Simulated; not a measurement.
# Phonons of SnS (Pnma) against volume

Wanted: Grüneisen parameters and pressure coefficients of the modes of SnS (Pnma).

Method: DFT PBEsol+D3(BJ), scalar-relativistic, plane waves, PAW; PAW set soft_1.

## Step 1: Set-up

The structure is orthorhombic, space group Pnma (No. 62). The conventional cell has a = 11.200 Å, b = 3.987 Å, c = 4.334 Å, α = 90.00°, β = 90.00°, γ = 90.00°. Nearest to S lie 3 Sn at 2.63 to 2.67 Å. Sn has 3 S at 2.63 to 2.67 Å nearest. Farther neighbours and most contacts between anions are not listed.

## Step 2: Relaxation

The cell and atoms are relaxed, since residual forces and stress would shift the frequencies.

The input, input.yaml:

```yaml
crystal:
  lattice:
    - [11.2, 0.0, 0.0]
    - [0.0, 3.987, 0.0]
    - [0.0, 0.0, 4.334]
  atoms:
    - { symbol: S, position: [0.8508, 0.25, 0.4793] }
    - { symbol: S, position: [0.6492, 0.75, 0.9793] }
    - { symbol: S, position: [0.3508, 0.25, 0.0207] }
    - { symbol: S, position: [0.1492, 0.75, 0.5207] }
    - { symbol: Sn, position: [0.1194, 0.25, 0.1198] }
    - { symbol: Sn, position: [0.3806, 0.75, 0.6198] }
    - { symbol: Sn, position: [0.6194, 0.25, 0.3802] }
    - { symbol: Sn, position: [0.8806, 0.75, 0.8802] }
kpoints:
  mp_grid: { grid: [2, 6, 6] }
hamiltonian:
  xc: pbesol
  dispersion: d3bj
  pseudopotentials: { kind: paw, paw: { folder: soft_1 }, xc_functional: pbe }
scf:
  occupations: { method: gaussian, width: 0.02 }
output:
  forces: true
  stress: true
  eigenvalues: true
  write_density: true
  write_potential: true
  elf: true
  volumetric_format: npy
relax:
  adjacent_minimum: "off"
  f_tol: 0.005
  max_steps: 80
  cell: { stress_tol: 0.05 }
```

On the command line:

```sh
$ dft run input.yaml --threads 4 --pin off --max-ram 16384MiB --backend cpu --events-out ev --progress --plain --runs-dir out
```

Numbers of over 12 decimals in the logs are rounded to 6 here.

Log:

```text
Engine: dft, x86_64-unknown-linux-gnu
Pseudopotentials: kind: paw
Pseudopotential: S, paw, valence charge 6, recommended cutoff 420 eV (normal), soft_1/S.paw
Pseudopotential: Sn, paw, valence charge 14, recommended cutoff 420 eV (normal), soft_1/Sn.paw
Functional definition: PBEsol
  exchange = pbesol_x
  correlation = pbesol_c
Crystal: 8 atoms, lattice volume = 193.532 Å³
Basis set: ecut = 420 eV, 3783 PW (Γ), exchange–correlation on 150×54×60 points (8 copies of the dense FFT grid, shifted against one another)
Bands: 48, of which v1, the nominal top of the filled ones, is band 40 counted from 1 (39 counted from 0)
Symmetry: 8 space group operations
Space group: Pnma (ITA 62), of the structure as read, at distance tolerance 5.8e-5 Å
k-points: 32 of 72
Non-local potential: S, projectors of the file, l = 0: 2, l = 1: 2, l = 2: 1
Non-local potential: Sn, projectors of the file, l = 0: 2, l = 1: 2, l = 2: 2, l = 3: 1
PAW form: soft (Blöchl's): semilocal exchange-correlation on the pseudo side does not see the compensation charge
PAW frozen core: S, regenerated for the run's functional, and the local potential with it (the file was generated under x = pbe(κ = 0.804, μ = 0.219515), c = pbe(β = 0.066725))
PAW frozen core: Sn, regenerated for the run's functional, and the local potential with it (the file was generated under x = pbe(κ = 0.804, μ = 0.219515), c = pbe(β = 0.066725))
PAW one-centre angular grid: S, 110 points (default); XC on 64 Gauss nodes
PAW one-centre angular grid: Sn, 590 points (default); XC on 64 Gauss nodes
Initial density: superposition of atomic densities (chi_scale 0.1, normalization cell, long waves kept (reshape's long-wave potential 0.02 eV rms))
Initial wavefunctions: pseudopotential atomic-orbital guess
Functional: x = pbesol(κ = 0.804, μ = 0.123457), c = pbesol(β = 0.046)
SCF iter   1: F=—  HF=-27345.509414 eV  |F-HF|=—  |Δ(HF+E_count)|=         —  Δρ=2.20e-2  dr2=1.04e0  ethr=3.10e-3  ⟨swp⟩=7.6  Hψ=6548  notcnv=0
preconditioner: auto → Resta (q_TF=auto, 2.355 Å⁻¹)  ε∞=3.2  [insulator: Δε(μ)=0.822 eV  Ē_g=16.268 eV  σ=0.020 eV  W_gap=1.00  n_scr=48 (ndim 8)  ℏωp=23.9 eV  f_vac=0.000  D(μ)=0.00/eV (n_scr^D=0)  ε∞_Penn≈3.2]
SCF iter   2: F=—  HF=-27345.297646 eV  |F-HF|=—  |Δ(HF+E_count)|=   2.12e-1  Δρ=1.15e-2  dr2=2.31e-1  ethr=1.30e-3  ⟨swp⟩=3.3  Hψ=3135  notcnv=0  defer=94
SCF iter   3: F=—  HF=-27345.264996 eV  |F-HF|=—  |Δ(HF+E_count)|=   3.26e-2  Δρ=2.42e-3  dr2=1.05e-2  ethr=2.89e-4  ⟨swp⟩=3.1  Hψ=2616  notcnv=0  defer=94
SCF iter   4: F=—  HF=-27345.265616 eV  |F-HF|=—  |Δ(HF+E_count)|=   6.20e-4  Δρ=3.88e-4  dr2=2.75e-4  ethr=1.31e-5  ⟨swp⟩=2.8  Hψ=2569  notcnv=0  defer=94
SCF iter   5: F=—  HF=-27345.265789 eV  |F-HF|=—  |Δ(HF+E_count)|=   1.72e-4  Δρ=1.23e-4  dr2=3.01e-5  ethr=3.43e-7  ⟨swp⟩=2.6  Hψ=2459  notcnv=0  defer=94
SCF iter   6: F=—  HF=-27345.265777 eV  |F-HF|=—  |Δ(HF+E_count)|=   1.20e-5  Δρ=3.00e-5  dr2=2.92e-6  ethr=3.76e-8  ⟨swp⟩=2.6  Hψ=2542  notcnv=0  defer=94
SCF iter   7: F=—  HF=-27345.265776 eV  |F-HF|=—  |Δ(HF+E_count)|=   1.70e-7  Δρ=7.75e-6  dr2=1.67e-7  ethr=3.65e-9  ⟨swp⟩=3.0  Hψ=2904  notcnv=0  defer=94
SCF iter   8: F=-27345.265776 eV  HF=-27345.265776 eV  |F-HF|=3.33e-9  |Δ(HF+E_count)|=   3.76e-8  Δρ=2.77e-6  dr2=1.50e-8  ethr=1.25e-10  ⟨swp⟩=17.6  Hψ=12716  notcnv=0
SCF 1 converged in 8 iterations: F = -27345.265776 eV  dr2 = 1.50e-8
  greatest PAW one-centre occupation: 0.992 electrons in one spin orbital (limit 2), on the Sn atom at site 6 (counted from 0), in its partial waves of l = 2
relax step   1: F+E_penalty+E_count = -27345.26577650 eV  Δ(F+E_penalty+E_count) = +0.000e0 eV  max|allowed force component| = 4.685e-2 eV/Å  Δτ_max = 0.0000 Å  P = -2.830 GPa  Ω = 193.532 Å³  (8 SCF iters, dr2 threshold 1.00e-7 eV, accepted)
Crystal: 8 atoms, lattice volume = 169.227 Å³
Basis set: ecut = 420 eV, 3303 PW (Γ), exchange–correlation on 150×54×60 points (8 copies of the dense FFT grid, shifted against one another)
Initial density: handed on by an earlier stage of this run
Initial wavefunctions: those handed on with the density
iter 1 solved again at ethr=7.51e-5 eV; its pass at ethr=3.10e-3 eV (dr2=6.00e-2 eV) is discarded
SCF iter   1: F=—  HF=-27345.341637 eV  |F-HF|=—  |Δ(HF+E_count)|=         —  Δρ=4.51e-3  dr2=6.32e-2  ethr=7.51e-5  ⟨swp⟩=2.8  Hψ=9313  notcnv=0
preconditioner: auto → Resta (q_TF=auto, 2.408 Å⁻¹)  ε∞=3.4  [insulator: Δε(μ)=0.238 eV  Ē_g=16.456 eV  σ=0.020 eV  W_gap=1.00  n_scr=44 (ndim 8)  ℏωp=25.5 eV  f_vac=0.000  D(μ)=0.00/eV (n_scr^D=0)  ε∞_Penn≈3.4]
SCF iter   2: F=—  HF=-27345.329318 eV  |F-HF|=—  |Δ(HF+E_count)|=   1.23e-2  Δρ=2.39e-3  dr2=1.15e-2  ethr=7.51e-5  ⟨swp⟩=3.3  Hψ=2361  notcnv=0
SCF iter   3: F=—  HF=-27345.327897 eV  |F-HF|=—  |Δ(HF+E_count)|=   1.42e-3  Δρ=5.98e-4  dr2=5.39e-4  ethr=1.44e-5  ⟨swp⟩=2.7  Hψ=2640  notcnv=0
SCF iter   4: F=—  HF=-27345.327927 eV  |F-HF|=—  |Δ(HF+E_count)|=   2.98e-5  Δρ=1.58e-4  dr2=7.05e-5  ethr=6.74e-7  ⟨swp⟩=2.5  Hψ=2881  notcnv=0
SCF iter   5: F=—  HF=-27345.327914 eV  |F-HF|=—  |Δ(HF+E_count)|=   1.29e-5  Δρ=4.68e-5  dr2=3.42e-6  ethr=8.81e-8  ⟨swp⟩=2.9  Hψ=2934  notcnv=0
SCF iter   6: F=-27345.327914 eV  HF=-27345.327915 eV  |F-HF|=5.13e-7  |Δ(HF+E_count)|=   1.02e-6  Δρ=1.40e-5  dr2=7.25e-7  ethr=1.00e-9  ⟨swp⟩=15.3  Hψ=15189  notcnv=0
SCF 2 converged in 6 iterations: F = -27345.327914 eV  dr2 = 7.25e-7
  Residual-converged pass: ⟨swp⟩=1.1  Hψ=1673  notcnv=0  max |occ|·‖R‖ = 7.0e-9 eV (tolerance 1.0e-8 eV)  dr2=7.25e-7  dr2_onsite=6.13e-8  max |Δocc| = 5.0e-27
  greatest PAW one-centre occupation: 0.992 electrons in one spin orbital (limit 2), on the Sn atom at site 7 (counted from 0), in its partial waves of l = 2
relax step   2: F+E_penalty+E_count = -27345.32791426 eV  Δ(F+E_penalty+E_count) = -6.214e-2 eV  max|allowed force component| = 1.425e-1 eV/Å  Δτ_max = 0.1006 Å  P = +3.090 GPa  Ω = 169.227 Å³  energy of the carried Pulay correction = +2.675e-3 eV  (6 SCF iters, dr2 threshold 8.00e-7 eV, accepted)
Crystal: 8 atoms, lattice volume = 180.909 Å³
Basis set: ecut = 420 eV, 3543 PW (Γ), exchange–correlation on 150×54×60 points (8 copies of the dense FFT grid, shifted against one another)
iter 1 solved again at ethr=3.27e-5 eV; its pass at ethr=3.10e-3 eV (dr2=2.62e-2 eV) is discarded
SCF iter   1: F=—  HF=-27345.427840 eV  |F-HF|=—  |Δ(HF+E_count)|=         —  Δρ=2.65e-3  dr2=2.61e-2  ethr=3.27e-5  ⟨swp⟩=2.8  Hψ=8684  notcnv=0
preconditioner: auto → Resta (q_TF=auto, 2.381 Å⁻¹)  ε∞=3.3  [insulator: Δε(μ)=0.585 eV  Ē_g=16.327 eV  σ=0.020 eV  W_gap=1.00  n_scr=48 (ndim 8)  ℏωp=24.7 eV  f_vac=0.000  D(μ)=0.00/eV (n_scr^D=0)  ε∞_Penn≈3.3]
SCF iter   2: F=—  HF=-27345.423011 eV  |F-HF|=—  |Δ(HF+E_count)|=   4.83e-3  Δρ=1.35e-3  dr2=4.02e-3  ethr=3.26e-5  ⟨swp⟩=3.3  Hψ=2534  notcnv=0
SCF iter   3: F=—  HF=-27345.422708 eV  |F-HF|=—  |Δ(HF+E_count)|=   3.03e-4  Δρ=4.31e-4  dr2=3.20e-4  ethr=5.02e-6  ⟨swp⟩=2.4  Hψ=2338  notcnv=0
SCF iter   4: F=—  HF=-27345.422717 eV  |F-HF|=—  |Δ(HF+E_count)|=   9.06e-6  Δρ=1.06e-4  dr2=2.93e-5  ethr=4.01e-7  ⟨swp⟩=2.9  Hψ=2864  notcnv=0
SCF iter   5: F=—  HF=-27345.422711 eV  |F-HF|=—  |Δ(HF+E_count)|=   5.74e-6  Δρ=3.38e-5  dr2=1.83e-6  ethr=3.66e-8  ⟨swp⟩=2.1  Hψ=2194  notcnv=0
SCF iter   6: F=-27345.422711 eV  HF=-27345.422712 eV  |F-HF|=1.58e-7  |Δ(HF+E_count)|=   6.44e-7  Δρ=8.48e-6  dr2=2.61e-7  ethr=1.00e-9  ⟨swp⟩=14.1  Hψ=13596  notcnv=0
the search or the solves at the SCF's close seem to have found levels that the self-consistency loop had missed (the run counts 1). By its estimate they hold under 1e-12 electrons; where the run keeps them, the occupations were computed again with them
SCF 3 converged in 6 iterations: F = -27345.422711 eV  dr2 = 2.61e-7
  Residual-converged pass: ⟨swp⟩=1.2  Hψ=1669  notcnv=0  max |occ|·‖R‖ = 7.1e-9 eV (tolerance 1.0e-8 eV)  dr2=2.61e-7  dr2_onsite=2.13e-8  max |Δocc| = 6.9e-104
relax step   3: F+E_penalty+E_count = -27345.42271135 eV  Δ(F+E_penalty+E_count) = -9.480e-2 eV  max|allowed force component| = 5.412e-2 eV/Å  Δτ_max = 0.0544 Å  P = -0.424 GPa  Ω = 180.909 Å³  energy of the carried Pulay correction = +1.346e-3 eV  (6 SCF iters, dr2 threshold 8.00e-7 eV, accepted)
[...]
relax step   4: F+E_penalty+E_count = -27345.40610571 eV  Δ(F+E_penalty+E_count) = +1.661e-2 eV  max|allowed force component| = 1.546e-1 eV/Å  Δτ_max = 0.1071 Å  P = -1.114 GPa  Ω = 179.612 Å³  energy of the carried Pulay correction = +1.489e-3 eV  (5 SCF iters, dr2 threshold 7.75e-7 eV, rejected (line search))
[...]
relax step   5: F+E_penalty+E_count = -27345.43411962 eV  Δ(F+E_penalty+E_count) = -1.141e-2 eV  max|allowed force component| = 3.163e-2 eV/Å  Δτ_max = 0.0521 Å  P = -0.180 GPa  Ω = 178.472 Å³  energy of the carried Pulay correction = +1.616e-3 eV  (8 SCF iters, accepted)
[...]
relax step   6: F+E_penalty+E_count = -27345.43551146 eV  Δ(F+E_penalty+E_count) = -1.392e-3 eV  max|allowed force component| = 1.611e-2 eV/Å  Δτ_max = 0.0252 Å  P = +0.025 GPa  Ω = 177.734 Å³  energy of the carried Pulay correction = +1.699e-3 eV  (4 SCF iters, dr2 threshold 5.30e-7 eV, accepted)
[...]
relax step   7: F+E_penalty+E_count = -27345.43629975 eV  Δ(F+E_penalty+E_count) = -7.883e-4 eV  max|allowed force component| = 4.283e-3 eV/Å  Δτ_max = 0.0063 Å  P = -0.014 GPa  Ω = 177.817 Å³  energy of the carried Pulay correction = +1.689e-3 eV  (4 SCF iters, dr2 threshold 8.44e-8 eV, accepted)
Initial wavefunctions: pseudopotential atomic-orbital guess (no wavefunctions were taken with the density)
iter 1 solved again at ethr=9.70e-7 eV; its pass at ethr=3.10e-3 eV (dr2=7.76e-4 eV) is discarded
SCF iter   1: F=—  HF=-27345.434881 eV  |F-HF|=—  |Δ(HF+E_count)|=         —  Δρ=8.49e-5  dr2=3.93e-6  ethr=9.70e-7  ⟨swp⟩=4.4  Hψ=11263  notcnv=0
preconditioner: auto → Resta (q_TF=auto, 2.388 Å⁻¹)  ε∞=3.3  [insulator: Δε(μ)=0.423 eV  Ē_g=16.337 eV  σ=0.020 eV  W_gap=1.00  n_scr=48 (ndim 8)  ℏωp=24.9 eV  f_vac=0.000  D(μ)=0.00/eV (n_scr^D=0)  ε∞_Penn≈3.3]
SCF iter   2: F=—  HF=-27345.434887 eV  |F-HF|=—  |Δ(HF+E_count)|=   5.97e-6  Δρ=4.01e-5  dr2=6.09e-7  ethr=4.92e-9  ⟨swp⟩=2.3  Hψ=2862  notcnv=0
SCF iter   3: F=—  HF=-27345.434887 eV  |F-HF|=—  |Δ(HF+E_count)|=   5.71e-7  Δρ=8.41e-6  dr2=3.08e-8  ethr=7.62e-10  ⟨swp⟩=2.4  Hψ=2905  notcnv=0
SCF iter   4: F=—  HF=-27345.434887 eV  |F-HF|=—  |Δ(HF+E_count)|=   2.51e-8  Δρ=9.56e-7  dr2=1.10e-9  ethr=3.85e-11  ⟨swp⟩=2.7  Hψ=2842  notcnv=0
SCF iter   5: F=—  HF=-27345.434887 eV  |F-HF|=—  |Δ(HF+E_count)|=  2.98e-10  Δρ=2.01e-7  dr2=8.08e-11  ethr=1.00e-12  ⟨swp⟩=8.3  Hψ=8509  notcnv=0
SCF iter   6: F=-27345.434887 eV  HF=-27345.434887 eV  |F-HF|=1.46e-11  |Δ(HF+E_count)|=  1.82e-11  Δρ=4.20e-8  dr2=2.79e-12  ethr=1.00e-12  ⟨swp⟩=7.0  Hψ=7772  notcnv=0
SCF 8 converged in 6 iterations: F = -27345.434887 eV  dr2 = 2.79e-12
relax step   8: F+E_penalty+E_count = -27345.43488743 eV  Δ(F+E_penalty+E_count) = +1.412e-3 eV  max|allowed force component| = 4.084e-3 eV/Å  Δτ_max = 0.0000 Å  P = -0.018 GPa  Ω = 177.817 Å³  stress off target by 2.83e-2 GPa  SCF on the basis re-selected at this cell (its energy is not comparable with the rows above)  (6 SCF iters)
basis re-selected at this cell: Δ(F+E_penalty+E_count) = +1.412e-3 eV, ΔP = -0.004 GPa vs the last step (what re-selecting the basis moved, of the pressure what is left beyond the Pulay correction that the steps carried, after the strain that the cell walked since its last selection, with what the two solves' SCF thresholds leave and, on support functions, any second-order correction that the steps lacked; it is no m [...]
SCF converged after 6 iterations
Free energy (F): -27345.434887 eV
Harris-Foulkes:  -27345.434887 eV  (|F-HF|=1.46e-11)
Internal energy: -27345.434887 eV  (E = F + TS)
E sigma→0 (E₀):  -27345.434887 eV
Fermi energy:    9.755291 eV
--- Per-component energies (eV) ---
  E_band       = -321.955855
  E_kinetic    = 1093.159777
  E_local      = -4647.955185  (includes V_loc(G=0)·N_el)
  E_nonlocal   = 728.323543
  E_hartree    = 2242.609931
  E_xc         = -853.613202
  E_vxc        = -655.004232  (∫ρ·V_xc dr)
  E_paw        = -19548.368197  (= ΣΔE_a)
  E_vpaw       = -1325.700771  (= ΣTr[D̂ρ^β])
  E_aug_tail   = 0.001162  (compensation charges beyond the density's cutoff)
  E_ewald      = -6358.308397
  E_disp       = -2.671474  (pairwise vdW)
  E_core_change = 1.387156  (= ΣΔE_core)
  E_smearing   = -0.000000  (= −TS)
  E_closure    = 0.000000  (closes the sum)
  Σ components = -27345.434887   (vs F -27345.434887, Δ=0.00e0)
--- Forces (eV/Å), atoms counted from 1 ---
  atom   1  S      0.00032012    -0.00000000     0.00099083
  atom   2  S     -0.00032012    -0.00000000     0.00099083
  atom   3  S      0.00032012     0.00000000    -0.00099083
  atom   4  S     -0.00032012     0.00000000    -0.00099083
  atom   5  Sn     0.00408410    -0.00000000     0.00040470
  atom   6  Sn    -0.00408410    -0.00000000     0.00040470
  atom   7  Sn     0.00408410     0.00000000    -0.00040470
  atom   8  Sn    -0.00408410     0.00000000    -0.00040470
  max |Σ_I F_I| component: 6.51e-19 eV/Å
--- Stress (GPa, compression-positive) ---
       -0.024300       0.000000      -0.000000
        0.000000      -0.028341      -0.000000
       -0.000000      -0.000000      -0.000379
  P = ⅓ Tr σ = -0.0177 GPa (-0.177 kbar)
--- Band table (eV; the first three rows and the last of 32) ---
  k-point 0: bands = [... 36 lower, 7.3238, 8.0249, 8.6076, 8.7003, 9.9667, 12.4446, 12.5260, 12.7577, ... 4 higher]
  k-point 1: bands = [... 36 lower, 7.5901, 8.3203, 8.6677, 8.7235, 10.1344, 11.6092, 12.3146, 12.6998, ... 4 higher]
  k-point 2: bands = [... 36 lower, 7.9538, 8.7101, 9.0676, 9.4431, 10.4116, 10.9423, 11.1346, 11.1695, ... 4 higher]
  k-point 31: bands = [... 36 lower, 7.5498, 7.5498, 7.5498, 7.5498, 11.8868, 11.8868, 11.8868, 11.8868, ... 4 higher]
--- Relaxed structure (7 steps of the walk, 6 accepted, 1 SCFs on fresh bases) ---
  F+E_penalty+E_count = -27345.43488743 eV   max|allowed force component| = 4.084e-3 eV/Å   (the final SCF, on the basis selected at the relaxed cell)
  cell:  # Å, volume = 177.8175 Å³
    - [10.939741, 0.0, 0.0]
    - [0.0, 3.957157, 0.0]
    - [0.0, 0.0, 4.107562]
  atoms:
    - { symbol: S, position: [0.854384, 0.25, 0.478117] }
    - { symbol: S, position: [0.645616, 0.750000, 0.978117] }
    - { symbol: S, position: [0.354384, 0.25, 0.021883] }
    - { symbol: S, position: [0.145616, 0.750000, 0.521883] }
    - { symbol: Sn, position: [0.117306, 0.25, 0.091285] }
    - { symbol: Sn, position: [0.382694, 0.750000, 0.591285] }
    - { symbol: Sn, position: [0.617306, 0.25, 0.408715] }
    - { symbol: Sn, position: [0.882694, 0.750000, 0.908715] }
```

Wall time 13 s (4 threads of AMD EPYC 9R45, shared host); peak memory 0.72 GiB; 51 s of CPU time.

The steps of the relaxation:

| step | energy less that of the first step (eV) | largest force component (eV/Å) | pressure (GPa) | volume (Å³) |
| --- | --- | --- | --- | --- |
| 1 | 0.0000 | 0.0469 | -2.83 | 193.53 |
| 2 | -0.0621 | 0.1425 | 3.09 | 169.23 |
| 3 | -0.1569 | 0.0541 | -0.42 | 180.91 |
| 4 | -0.1403 | 0.1546 | -1.11 | 179.61 |
| 5 | -0.1683 | 0.0316 | -0.18 | 178.47 |
| 6 | -0.1697 | 0.0161 | 0.02 | 177.73 |
| 7 | -0.1705 | 0.0043 | -0.01 | 177.82 |
| 8* | -0.1691 | 0.0041 | -0.02 | 177.82 |

Relaxation steps marked * repeat the geometry before them on a plane-wave basis chosen anew for their cell, so energy and pressure can jump there. Relaxation step 4 was tried and not accepted.

Forces are held to the 8 operations that the run works with; a distortion that breaks them can't arise in this run.

| conventional cell, symmetrised | before | after | change |
| --- | --- | --- | --- |
| a (Å) | 11.200 | 10.940 | -2.3 % |
| b (Å) | 3.987 | 3.957 | -0.7 % |
| c (Å) | 4.334 | 4.108 | -5.2 % |
| volume (Å³/atom) | 24.19 | 22.23 | -8.1 % |

The atoms that moved most (Å, as changes of fractional coordinates times the final cell):

| atom | dx | dy | dz | length |
| --- | --- | --- | --- | --- |
| Sn8 | 0.023 | 0.000 | 0.117 | 0.119 |
| Sn5 | -0.023 | 0.000 | -0.117 | 0.119 |
| Sn6 | 0.023 | 0.000 | -0.117 | 0.119 |
| Sn7 | -0.023 | 0.000 | 0.117 | 0.119 |
| S1 | 0.039 | 0.000 | -0.005 | 0.040 |
| S2 | -0.039 | 0.000 | -0.005 | 0.040 |
| S4 | -0.039 | 0.000 | 0.005 | 0.040 |
| S3 | 0.039 | 0.000 | 0.005 | 0.040 |

Final coordinates:

```cif
data_structure
_symmetry_space_group_name_H-M 'P 1'
_symmetry_Int_Tables_number 1
_cell_length_a 10.9397
_cell_length_b 3.9572
_cell_length_c 4.1076
_cell_angle_alpha 90.000
_cell_angle_beta 90.000
_cell_angle_gamma 90.000
_cell_volume 177.82
loop_
_atom_site_label
_atom_site_type_symbol
_atom_site_fract_x
_atom_site_fract_y
_atom_site_fract_z
_atom_site_occupancy
S1 S 0.85438 0.25000 0.47812 1
S2 S 0.64562 0.75000 0.97812 1
S3 S 0.35438 0.25000 0.02188 1
S4 S 0.14562 0.75000 0.52188 1
Sn5 Sn 0.11731 0.25000 0.09129 1
Sn6 Sn 0.38269 0.75000 0.59129 1
Sn7 Sn 0.61731 0.25000 0.40871 1
Sn8 Sn 0.88269 0.75000 0.90871 1
```

Numbers from this step:

```
pressure          : -0.01767 GPa
gap on the k-mesh : 0.4234 eV
volume per atom   : 22.23 Å³
```

ELF in the ac plane at fractional y = 0.250, with atoms of S and Sn within 0.2 Å of it. It is the smooth field of the valence electrons, not physical close to the nuclei.

Values, 6 rows by 16 columns, each cell a mean:
```
0.44 0.34 0.28 0.30 0.71 0.59 0.71 0.53 0.07 0.06 0.07 0.04 0.08 0.18 0.14 0.13
0.14 0.25 0.18 0.10 0.32 0.58 0.48 0.16 0.23 0.34 0.25 0.15 0.45 0.71 0.63 0.24
0.07 0.06 0.07 0.04 0.04 0.09 0.08 0.16 0.45 0.24 0.20 0.32 0.76 0.41 0.62 0.63
0.15 0.21 0.19 0.11 0.14 0.29 0.22 0.19 0.39 0.06 0.04 0.30 0.77 0.46 0.68 0.62
0.32 0.19 0.16 0.24 0.60 0.80 0.80 0.37 0.27 0.25 0.21 0.21 0.46 0.73 0.67 0.27
0.41 0.07 0.05 0.31 0.78 0.29 0.57 0.66 0.13 0.16 0.15 0.08 0.07 0.15 0.12 0.19
```
Columns run along a (10.9 Å), rows up along c (4.1 Å). Atoms in or near the plane, at fractional coordinates: S at (0.85, 0.48), S at (0.35, 0.02), Sn at (0.12, 0.09), Sn at (0.62, 0.41).

Valence density in the ac plane at fractional y = 0.250, with atoms of S and Sn within 0.2 Å of it. It is the smooth field of the valence electrons, not physical close to the nuclei.

Ten steps, logarithmic in the rise over the least value, from '_' (0 e/Å³) to '@' (11 e/Å³), each cell a mean:
```
..--++****==::::--==========::________________________________
....::----::....::--======--..____________________........____
____........____..::::--::..______........______..::--::::..__
____________________......______..::------::..::--======--::..
______________________________..::==**##**--::--==========--..
______________________________..--**%%@@%%++----====::====--..
__....::::..________......____..--**@@@@@@**----==++======--..
..::--++++--::....::::::::......::++%%%%##++::::--======--::..
::==**%%%%**--::::--======--......::==++==::......::::::::....
::++%%@@@@##==----======++==::..__....::....________....____..
::==##@@@@##==--==++--::====::..____________________________..
```
Columns run along a (10.9 Å), rows up along c (4.1 Å). Atoms in or near the plane, at fractional coordinates: S at (0.85, 0.48), S at (0.35, 0.02), Sn at (0.12, 0.09), Sn at (0.62, 0.41).

(Part 1 of 4 ends here.)

[Logs are printed without paths, hosts, clocks, repeated set-up lines and the standing remarks that a program may print on its own settings, such as how far it seeks lower states.]

[Hosts, paths, dates, database ids (printed as entryN), source tags and the programs' standing remarks are cut or masked in the printed files.]
